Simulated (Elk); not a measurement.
An input for Elk 11.2.3 (patched build) (NbAgO3 (Pm-3m)):

```
tasks
  185
  186
  187

xctype
  22

rgkmax
  8.5

gmaxvr
  18.0

lmaxapw
  10

lmaxo
  8

nxlo
  2

lorbcnd
  .true.

autolinengy
  .true.

tshift
  .false.

ngridk
  4 4 4

vkloff
  0.05 0.15 0.25

nempty
  10

swidth
  0.00551

scissor
  0.00708

gmaxrf
  2.5

wplot
  214 100 0
  0.0 0.3942

optcomp
  1 1
  2 2
  3 3

nvbse
  3

ncbse
  3

sppath
  './'

avec
  7.6042314693 0.0000000000 0.0000000000
  0.0000000000 7.6042314693 0.0000000000
  0.0000000000 0.0000000000 7.6042314693

atoms
  3
  'Nb.in'
  1
  0.0000000000 0.0000000000 0.0000000000
  'Ag.in'
  1
  0.5000000000 0.5000000000 0.5000000000
  'O.in'
  3
  0.5000000000 0.0000000000 0.0000000000
  0.0000000000 0.5000000000 0.0000000000
  0.0000000000 0.0000000000 0.5000000000
```

```sh
OMP_NUM_THREADS=4 elk > log
```

Question: How long will it take on 4 threads of Arm Neoverse V2, shared host, and how much memory?

It took 2.4 min; on shared hardware allow 73 s to 4.9 min. Peak host memory was 0.35 GiB.

The matrix is small, so building the kernel's matrix elements and any screening outweighs its diagonalisation.

[Paths, hosts, dates, memory and timing lines, banners, echoed tables and standing remarks are left out of the program output.]

[Logs are printed without paths, hosts, clocks, repeated set-up lines and the standing remarks that a program may print on its own settings, such as how far it seeks lower states.]

[Runs of the session that timed out or met a known fault of the program may be left out.]

[Hosts, paths, dates, database ids (printed as entryN), source tags and the programs' standing remarks are cut or masked in the printed files.]
